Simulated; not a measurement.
# SiV (split vacancy) in C (Fd-3m), charge −1, part 2 of 2

Wanted: the geometry of SiV (split vacancy) at charge −1 in C (Fd-3m), and the states that it brings. We take a cell of 64 host atoms with 2 C taken out and 1 Si put in.

Plane-wave PAW DFT, HSE06; relaxation and single points of a defect supercell at fixed charge in a uniform background.

So far. Step 2 (Geometry, HSE06): Neighbours of the added atoms: Si63: C12 1.97, C59 1.97, C26 1.97 Å.

In doubt: a hybrid run on one k-point (step 3), which bears on gaps, levels and energies.

## 3. Single point

Level of this step: plane-wave PAW DFT, HSE06; single point of a charged defect supercell on the structure relaxed with HSE06.

This run also reports how far each state near the gap is spread, and the spin density at the nuclei.

qm1_M1.point/input.yaml reads:

```yaml
crystal:
  checkpoint: "../qm1_M1.relax_smeared.run"
  host: checkpoint
total_charge: -1
basis:
  ecutwfc: 420
  xc_grid: 2
hamiltonian:
  xc: hse06
kpoints:
  mp_grid: { grid: [1, 1, 1] }
magnetization:
  spin_polarized: true
  initial_magnetization: 1
  spin_locking: { lock_magnetization: hard }
scf:
  occupations: { method: fermi_dirac, width: 0.01 }
  max_iter: 100
output:
  forces: true
  eigenvalues: true
  charged_corrections:
    epsilon: 5.85
    static_epsilon: 5.85
    defect_position: [0.4375, 0.4375, 0.5625]
  eigenstates: { localisation: true }
  populations: true
  efg: {}
  write_density: true
  write_potential: true
  volumetric_format: npy
checkpoint:
  read: "../qm1_M1.relax_smeared.run"
  write: "../qm1_M1.point.run"
  compress: false
  write_wavefunctions: false
  write_every: 100000
```

Run with:

```sh
$ dft run input.yaml --threads 4 --pin off --max-ram 11304MiB --backend cpu --events-out ev --progress --plain --runs-dir out
```

Numbers of over 12 decimals in the logs are rounded to 6 here.

Log:

```text
[...]
Warning: at least one further symmetry operation maps every atom of the structure, as the run holds it, onto an atom to within 2.19e-5 (fractional), and is not used: no operation is sought that the atoms, as the run holds them, miss by more than 2.00e-5, [...]
crystal.checkpoint: the structure is that of <dir>, a `relax` run, at its step 12: its result, under hse06 at a charge of -1 e; 63 atoms read, 0 with a starting moment; crystal.structure_sha256 for this input is
[...]
Crystal: 63 atoms, lattice volume = 364.472 Å³
Basis set: ecut = 420 eV, 7123 PW (Γ), exchange–correlation on 96×96×96 points (8 copies of the dense FFT grid, shifted against one another)
Bands: 190, of which v1, the nominal top of the filled ones, is band 127 counted from 1 (126 counted from 0)
Symmetry: 1 space group operations
[...]
k-points: 1
[...]
Stability of the state it starts from, as read at its close in the collinear treatment: not read, because the functional holds exact exchange (a hybrid, or Hartree-Fock), whose exchange loop this test does not read (fock_operator); its run was given moments
[...]
Frozen-core exchange: fock
[...]
SCF iter   2: F=-16166.085831 eV  HF=-16166.085831 eV  |F-HF|=1.96e-9  |Δ(HF+E_count)|=  7.08e-10  Δρ=1.61e-6 (↑1.16e-6 ↓1.61e-6)  dr2=2.27e-9  dr2_m=5.19e-9  M=1.000 μB ∫|m|=1.171 μB  ethr=4.82e-12  ⟨swp⟩=5.0  Hψ=699  notcnv=0  defer=2
SCF 1 converged in 2 iterations: F = -16166.085831 eV  dr2 = 2.27e-9
[...]
hybrid outer 1: dexx = +7.938e-10 eV, tail = 1.57e-8 eV
[...]
SCF iter   1: F=—  HF=-16166.085831 eV  |F-HF|=—  |Δ(HF+E_count)|=         —  Δρ=1.71e-6 (↑1.20e-6 ↓1.71e-6)  dr2=2.83e-9  dr2_m=5.79e-9  M=1.000 μB ∫|m|=1.171 μB  β_m=0.30  ethr=3.10e-11  ⟨swp⟩=8.5  Hψ=907  notcnv=0
[...]
SCF iter   4: F=-16166.085831 eV  HF=-16166.085831 eV  |F-HF|=2.18e-11  |Δ(HF+E_count)|=  3.73e-10  Δρ=1.69e-7 (↑1.22e-7 ↓1.69e-7)  dr2=1.19e-10  dr2_m=5.71e-11  M=1.000 μB ∫|m|=1.171 μB  ethr=1.85e-12 (applied; sched 1.00e-12)  ⟨swp⟩=3.0  Hψ=661  notcnv=0
SCF 2 converged in 4 iterations: F = -16166.085831 eV  dr2 = 1.19e-10
[...]
Magnetization: 1.0000 μB (127.0000 up, 126.0000 down)
Absolute magnetization: 1.1743 μB (∫|ρ↑−ρ↓|, with the PAW one-centre terms)
[...]
Per-site moments (μB) at R_I (Å): [(0.002835, 0.634241), (0.00568503, 0.628886), (0.0043524, 0.627242), [... 60 left out ...]
Free energy (F): -16166.085831 eV
[...]
Internal energy: -16166.085831 eV  (E = F + TS)
E sigma→0 (E₀):  -16166.085831 eV
Fermi energy:    14.190211 (↑ 15.916088, ↓ 14.190211) eV
[...]
--- Forces (eV/Å), atoms counted from 1 ---
  atom   1  C     -0.00004504     0.00013513     0.00004068
  atom   2  C     -0.00028410    -0.00073034    -0.00018504
  [... 9 atoms left out ...]
  atom  12  C     -0.00061490    -0.00135692    -0.00029534
  [... 5 atoms left out ...]
  atom  18  C     -0.00010606    -0.00008044    -0.00023942
  [... 3 atoms left out ...]
  atom  22  C      0.00017809     0.00005112     0.00032204
  [... 3 atoms left out ...]
  atom  26  C      0.00008371     0.00011668     0.00004868
  [... 10 atoms left out ...]
  atom  37  C      0.00000947     0.00007228     0.00086129
  [... 3 atoms left out ...]
  atom  41  C      0.00049429    -0.00065777    -0.00015947
  [... 1 atom left out ...]
  atom  43  C     -0.00035498     0.00028039    -0.00055679
  atom  44  C      0.00001816     0.00006008     0.00027152
  [... 14 atoms left out ...]
  atom  59  C      0.00089101     0.00011215     0.00013719
  [... 3 atoms left out ...]
  atom  63  Si    -0.00020607     0.00062372    -0.00059528
  max |Σ_I F_I| component: 1.29e-6 eV/Å
--- PAW observables at the nuclei: V_zz in 10²¹ V/m², potentials from the cell's mean, atoms counted from 1 ---
  [... 22 lines on atoms farther from the defect left out ...]
  atom  12  C  V_zz =    -3.589529   η = 0.1296   by run symmetry: allowed
            electrostatic potential = -420.309245 V   contact ρ = 864.112078 e/Å³   contact ρ_s (e/Å³): all electrons +0.094649, valence +0.129501
  [... 10 lines on atoms farther from the defect left out ...]
  atom  18  C  V_zz =    +0.521021   η = 0.6826   by run symmetry: allowed
[...]
atom  22  C  V_zz =    -1.747426   η = 0.2446   by run symmetry: allowed
[...]
atom  26  C  V_zz =    -3.579294   η = 0.1298   by run symmetry: allowed
[...]
atom  37  C  V_zz =    -3.579122   η = 0.1298   by run symmetry: allowed
[...]
atom  41  C  V_zz =    -1.749056   η = 0.2443   by run symmetry: allowed
[...]
atom  43  C  V_zz =    -0.453160   η = 0.8358   by run symmetry: allowed
[...]
atom  44  C  V_zz =    +0.519806   η = 0.6817   by run symmetry: allowed
[...]
atom  59  C  V_zz =    -3.589353   η = 0.1296   by run symmetry: allowed
[...]
atom  63  Si V_zz =    +1.676419   η = 0.5169   by run symmetry: allowed
[...]
--- Charged-cell corrections in eV (Makov–Payne, q = -1.000 e, ε = 5.850) ---
[...]
E_corr1          = +0.488858  (monopole, q²α_M/2εL)
[...]
--- Band table (eV) ---
[...]
--- Löwdin populations: 63 sites ---
  site symbol       q [e]    m [muB]
     0      C      3.9940     0.0037
     1      C      3.9945     0.0076
  [... 9 atoms left out ...]
    11      C      4.2752     0.0544
  [... 5 atoms left out ...]
    17      C      3.9856     0.0017
  [... 3 atoms left out ...]
    21      C      4.1934     0.2465
  [... 3 atoms left out ...]
    25      C      4.2747     0.0556
  [... 10 atoms left out ...]
    36      C      4.2747     0.0556
  [... 3 atoms left out ...]
    40      C      4.1935     0.2463
  [... 1 atom left out ...]
    42      C      3.9858     0.0077
    43      C      3.9856     0.0017
  [... 14 atoms left out ...]
    58      C      4.2752     0.0545
  [... 3 atoms left out ...]
    62     Si      3.0093    -0.0556
  spilling = 0.003846 (of n_electrons = 253.000000)
```

Run time: 47 s. Hardware: 4 threads of Arm Neoverse V2, shared host; peak memory 1.1 GiB; 2.9 min of CPU time.

In the SCF lines HF is the Harris–Foulkes energy and dr2 the Hartree energy of the density residual, in eV; the loop may stop once dr2 is under the threshold and the program's other checks hold. Hψ counts applications of the Hamiltonian.

States next to the filling edge at the first k-point, on the run's own zero (eigenstates.tsv). The participation number counts the atoms that a state is spread over, of 63; bands count from 0.

```tsv
spin	band	energy (eV)	occupation	participation	largest share on	share
down	120	11.434	1.00	14.5	Si63	0.14
down	121	11.444	1.00	43.3	C59	0.05
down	122	11.566	1.00	44.3	C41	0.06
down	123	11.768	1.00	13.5	C22	0.15
down	124	12.231	1.00	59.6	C8	0.02
down	125	13.809	1.00	16.1	C12	0.12
down	126	14.572	0.00	15.1	C22	0.16
down	127	18.182	0.00	46.9	C1	0.05
down	128	18.189	0.00	51.8	C17	0.03
down	129	18.227	0.00	53.3	C5	0.03
down	130	18.315	0.00	54.0	C1	0.03
up	121	11.288	1.00	14.8	Si63	0.13
up	122	11.294	1.00	34.2	C22	0.08
up	123	11.375	1.00	40.7	C59	0.05
up	124	12.215	1.00	59.6	C8	0.02
up	125	13.514	1.00	21.9	C22	0.13
up	126	13.663	1.00	17.4	C12	0.11
up	127	18.172	0.00	47.0	C1	0.05
up	128	18.183	0.00	51.9	C17	0.03
up	129	18.214	0.00	53.2	C5	0.03
up	130	18.296	0.00	54.2	C1	0.03
up	131	18.328	0.00	44.3	C17	0.04
```

Under HSE06 at the zone centre alone, the highest filled state is spin down, spread over 16 of 63 atoms, and the lowest empty one, 0.76 eV above it, is spin down, spread over 15 of 63 atoms.

Löwdin populations of the atoms near the centre, and their excess over far atoms of the same element, which can also hold differences between inequivalent host sites (the log counts sites from 0):

```tsv
atom	distance from the centre (Å)	electrons	excess
Si63	0.01	3.009	-
C37	1.96	4.275	0.280
C59	1.97	4.275	0.281
C12	1.97	4.275	0.281
C26	1.98	4.275	0.280
C41	2.00	4.194	0.199
C22	2.00	4.193	0.199
C44	2.67	3.986	-0.009
```

The largest moments in the atoms' spheres: C22 0.11, C41 0.11, C37 0.03, C26 0.03, C59 0.03, C12 0.03 μB.

Contact couplings A = (2/3) μ0 ge μB gN μN ρs / (2S h), for each element's most abundant magnetic isotope:

```tsv
atom	isotope	distance from the centre (Å)	contact spin density (e/Å³)	A (MHz)
Si63	29Si	0.01	-0.581	76.5
C22	13C	2.00	0.454	75.7
C41	13C	2.00	0.454	75.6
C37	13C	1.96	0.0974	16.2
C26	13C	1.98	0.0973	16.2
C59	13C	1.97	0.0947	15.8
C12	13C	1.97	0.0946	15.8
C49	13C	3.14	-0.0474	-7.9
C15	13C	3.14	-0.0473	-7.9
C23	13C	4.45	0.0355	5.9
```

Spin density in the ab plane at fractional z = 0.562, through the centre, with atoms of C and Si within 0.45 Å of it.

Ten even steps from '_' (-0.80 × 1e-2 e/Å³) to '@' (3.40 × 1e-2 e/Å³), each cell a mean:
```
::--::..............::::........::......
..::........::::..............::--::....
......::....::::..............::----..::
............--::..............::--::....
..........::--::..............::::::....
..::::::::--::........::::..............
::::::::::..........::++++::............
..::::............__--%%@@==............
......::......______--%%%%==::..........
............________--++++--::..........
::............__..::::----::......::::::
::......::----::....__............::::::
......::--++++--________................
......::--%%%%--______......::..........
........--@@%%--..............::::::....
........::====::..........::::--::::....
..::......::::........::--::..::::......
::::::..............::--::..............
::--::..............::--....::......::..
--==::..............::::....::......::..
```
Columns run along a (7.1 Å), rows up along b (7.1 Å). Atoms in or near the plane, at fractional coordinates: C at (0.00, 0.00), C at (0.13, 0.13), C at (0.00, 0.50), C at (0.24, 0.75), C at (0.50, 0.00), C at (0.75, 0.25), C at (0.87, 0.38), C at (0.74, 0.75), Si at (0.44, 0.44).

Valence density in the ab plane at fractional z = 0.562, through the centre, with atoms of C and Si within 0.45 Å of it. It is the smooth field of the valence electrons, not physical close to the nuclei.

Values in e/Å³, 11 rows by 16 columns, each cell a mean:
```
1.0 0.5 0.2 0.2 0.3 0.7 1.3 1.5 1.0 0.5 0.2 0.2 0.3 0.7 1.3 1.5
0.3 0.2 0.3 0.5 1.0 1.4 1.3 0.8 0.3 0.2 0.2 0.5 1.0 1.4 1.2 0.8
0.2 0.3 0.8 1.3 1.4 1.0 0.5 0.2 0.2 0.3 0.7 1.3 1.5 1.1 0.5 0.2
0.5 1.0 1.4 1.3 0.7 0.4 0.2 0.2 0.4 0.8 1.2 1.3 0.8 0.4 0.2 0.2
1.2 1.4 1.0 0.5 0.3 0.3 0.3 0.4 0.6 0.9 0.9 0.5 0.2 0.2 0.3 0.6
1.3 0.8 0.4 0.2 0.2 0.3 0.2 0.2 0.4 0.5 0.3 0.2 0.2 0.4 0.9 1.4
0.6 0.3 0.2 0.2 0.4 0.5 0.3 0.2 0.3 0.3 0.2 0.2 0.6 1.1 1.4 1.2
0.2 0.2 0.3 0.7 1.0 0.8 0.5 0.3 0.3 0.3 0.4 0.7 1.3 1.4 0.9 0.4
0.3 0.6 1.1 1.3 1.0 0.5 0.2 0.2 0.3 0.5 1.0 1.5 1.3 0.7 0.3 0.2
0.8 1.3 1.4 1.0 0.4 0.2 0.2 0.3 0.7 1.2 1.4 1.1 0.5 0.2 0.2 0.3
1.4 1.2 0.7 0.3 0.2 0.2 0.5 1.0 1.4 1.3 0.7 0.4 0.2 0.2 0.5 1.0
```
Columns run along a (7.1 Å), rows up along b (7.1 Å). Atoms in or near the plane, at fractional coordinates: C at (0.00, 0.00), C at (0.13, 0.13), C at (0.00, 0.50), C at (0.24, 0.75), C at (0.50, 0.00), C at (0.75, 0.25), C at (0.87, 0.38), C at (0.74, 0.75), Si at (0.44, 0.44).

Electrostatic potential energy in the ab plane at fractional z = 0.562, through the centre, with atoms of C and Si within 0.45 Å of it. With pseudopotentials it is smooth inside the atoms' cores, unlike the true potential.

Ten even steps from '_' (-30 eV) to '@' (15 eV), each cell a mean:
```
::**@@@@@@@@%%##**--::**@@@@@@@@%%##**==
##%%@@@@@@@@**::--**##%%@@@@@@@@**::--##
@@@@@@@@%%%%++..::##@@@@@@@@@@%%++..::##
@@@@@@%%++==**++**%%@@@@@@%%++++**++**%%
@@@@@@##..__++%%@@@@@@@@@@##..__++%%@@@@
@@%%##**==--##@@@@@@@@@@%%**::..**@@@@@@
%%++::--####@@@@@@@@@@##++**####%%@@@@@@
%%++..--##@@@@@@@@@@@@##==++%%@@@@@@@@@@
==****##@@@@@@%%**##%%%%##%%@@@@@@@@%%**
__++%%@@@@@@%%==....==%%@@@@@@@@@@@@##::
::**@@@@@@@@##..____..##@@@@@@@@%%##**--
##%%@@@@@@@@##..____..##@@@@@@@@**::--**
@@@@@@@@@@@@%%++....==%%@@@@@@%%++..::##
@@@@@@@@%%##%%%%####%%@@@@%%**++**++**%%
@@@@@@%%++--##@@@@@@@@@@@@##--__==%%@@@@
@@%%##****++##@@@@@@@@%%####==::++%%@@@@
@@**..::**%%@@@@@@@@@@**----**##%%@@@@@@
%%++..::##@@@@@@@@@@%%++..::##@@@@@@@@@@
++**++**%%@@@@@@%%**++**++**%%@@@@@@%%**
__++%%@@@@@@@@@@##::__++%%@@@@@@@@@@##::
```
Columns run along a (7.1 Å; values clipped at the 3rd and 97th percentile), rows up along b (7.1 Å). Atoms in or near the plane, at fractional coordinates: C at (0.00, 0.00), C at (0.13, 0.13), C at (0.00, 0.50), C at (0.24, 0.75), C at (0.50, 0.00), C at (0.75, 0.25), C at (0.87, 0.38), C at (0.74, 0.75), Si at (0.44, 0.44).

From the caveats of place-levels on the HSE06 run of this state at the zone centre alone, each cut to its opening words:

- charge −1 (1 μB): how wide its charge is, is not read beside other atoms or cores, and a band state would take no correction
- charge −1 (1 μB): its only k-point is the zone centre, where a defect's energies can be off by tenths of an eV or more
- charge −1 (1 μB): flagged: gap may close across zone
- charge −1 (1 μB): flagged: stability check not made

## 4. Summary of results

```
charge                                                                 : −1
total moment                                                           : 1.00 μB, locked in the input
energy gained in the first finished relaxation of this state as set up : 4.58 eV, from the start as set up
largest displacement from the places given at the start                : 0.12 Å
atoms nearest to the centre                                            : Si 0.01, C 1.96, C 1.97, C 1.97, C 1.98, C 2.00, C 2.00 Å
highest filled state at the first k-point                              : spin down, spread over 16 of 63 atoms
lowest empty state at the first k-point                                : 0.76 eV above it, spin down, spread over 15 of 63 atoms
largest contact hyperfine coupling                                     : 77 MHz (29Si, Si63)
```

At charge −1 the cell relaxes by 4.58 eV from its start (a figure that depends in part on that start) in its first finished relaxation; after the last one (HSE06) atoms stand up to 0.12 Å from the places given at the start; at the first k-point the highest filled state is spread over 16 of 63 atoms and the lowest empty one lies 0.76 eV above it. place-levels (HSE06) holds charge −1 at 1 μB. The energy fell by 4.581 eV from the randomly displaced start; against the sites as typed, C22 ends farthest off, by 0.12 Å, once the mean shift is taken out. What this leaves open: sampling at the zone centre alone can move energies of charged and open-shell states by tenths of an eV or more in cells of this size; the images are only 7.1 Å apart.

[Logs are printed without paths, hosts, clocks, repeated set-up lines and the standing remarks that a program may print on its own settings, such as how far it seeks lower states.]

[Hosts, paths, dates, database ids (printed as entryN), source tags and the programs' standing remarks are cut or masked in the printed files.]

[A defect's name tells the site on which it was built; relaxed atoms can leave that site.]

[For some hosts the program warned that the k-mesh of the response run may be too coarse for force constants and the static dielectric constant; such warnings are not shown here.]
